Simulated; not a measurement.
# Settings and their price: ThTi2O6 (C2/m) (72 atoms)

The cell holds 72 atoms: 8 Th, 16 Ti and 48 O. Cell: a = 9.822 Å, b = 7.648 Å, c = 14.072 Å, α = 90.0°, β = 118.8°, γ = 90.0°. It derives from ThTi2O6 (C2/m), repeated 1×2×2. ThTi2O6, space group C2/m, structure from the Crystallography Open Database, 1 x 2 x 2 conventional cells; every coordinate displaced by a Gaussian of 0.02 Å.

Geometry: as built.

Reference run: Kohn-Sham DFT, PBE, PAW (set soft_2), plane waves, cutoff 420 eV, Γ point, fixed occupations.

| Item | Value |
| --- | --- |
| r.m.s. force component | 0.9382 eV/Å |
| pressure | 4.659 GPa |
| gap (highest filled to lowest empty level) | 3.156 eV |
| SCF cycles | 10 |
| time | 14 s on 4 threads of Arm Neoverse V2, shared host |

**Question.** The same geometry is run again with each of these changes. How far do the results move, and how long does each run take?
- cutoff 200 eV
- accuracy high
- own harder PAW set (930 eV)
- functional BLYP
- k-mesh 2×2×2
- cutoff 350 eV
- dispersion D3(BJ)+ATM

Each row is set against the plane-wave reference (Kohn-Sham DFT, PBE, PAW (set soft_2), plane waves; r.m.s. force component 0.938 eV/Å). Energies are set beside the reference only for runs with its functional, potentials and electron count. The program adds a Pulay correction for the finite basis to its stress, so pressure follows the cutoff otherwise than in a code without one. Times are for 4 threads of Arm Neoverse V2, shared host. The reference's time includes grids, which some other runs skip.

```csv
run,"Δ force, r.m.s. (meV/Å)",share of r.m.s. force (%),Δ energy (meV/atom),Δ pressure (GPa),Δ gap (eV),cycles,time,host memory (GiB)
reference,-,-,-,-,-,10,14 s,1.3
cutoff 200 eV,1110,118,5465,4.36,-0.0571,12,6.5 s,0.67
accuracy high,0.007,8.0e-4,0,0,0,13,15 s,1.4
own harder PAW set (930 eV),4.32,0.460,-,0.0488,-0.0058,14,54 s,5.2
functional BLYP,39.4,4.20,-,5.21,-0.0024,11,14 s,1.3
k-mesh 2×2×2,215,22.9,-4.75,0.0562,-0.0513,10,1.9 min,6.8
cutoff 350 eV,18.2,1.93,61.8,-0.0125,-0.0037,10,9.7 s,1.1
dispersion D3(BJ)+ATM,5.76,0.615,-,-2.62,0,10,14 s,1.3
```

Among the changes of functional, dispersion, potentials or spin set against this reference, functional BLYP moves the forces most, by 39 meV/Å r.m.s. (4.2 %). Among numerical settings the force difference runs from 0.007 meV/Å (accuracy high) to 1110 meV/Å (cutoff 200 eV). The tighter setting k-mesh 2×2×2 moves forces by 23 %, so the reference isn't converged in that respect. 

[Logs are printed without paths, hosts, clocks, repeated set-up lines and the standing remarks that a program may print on its own settings, such as how far it seeks lower states.]

[Hosts, paths, dates, database ids (printed as entryN), source tags and the programs' standing remarks are cut or masked in the printed files.]
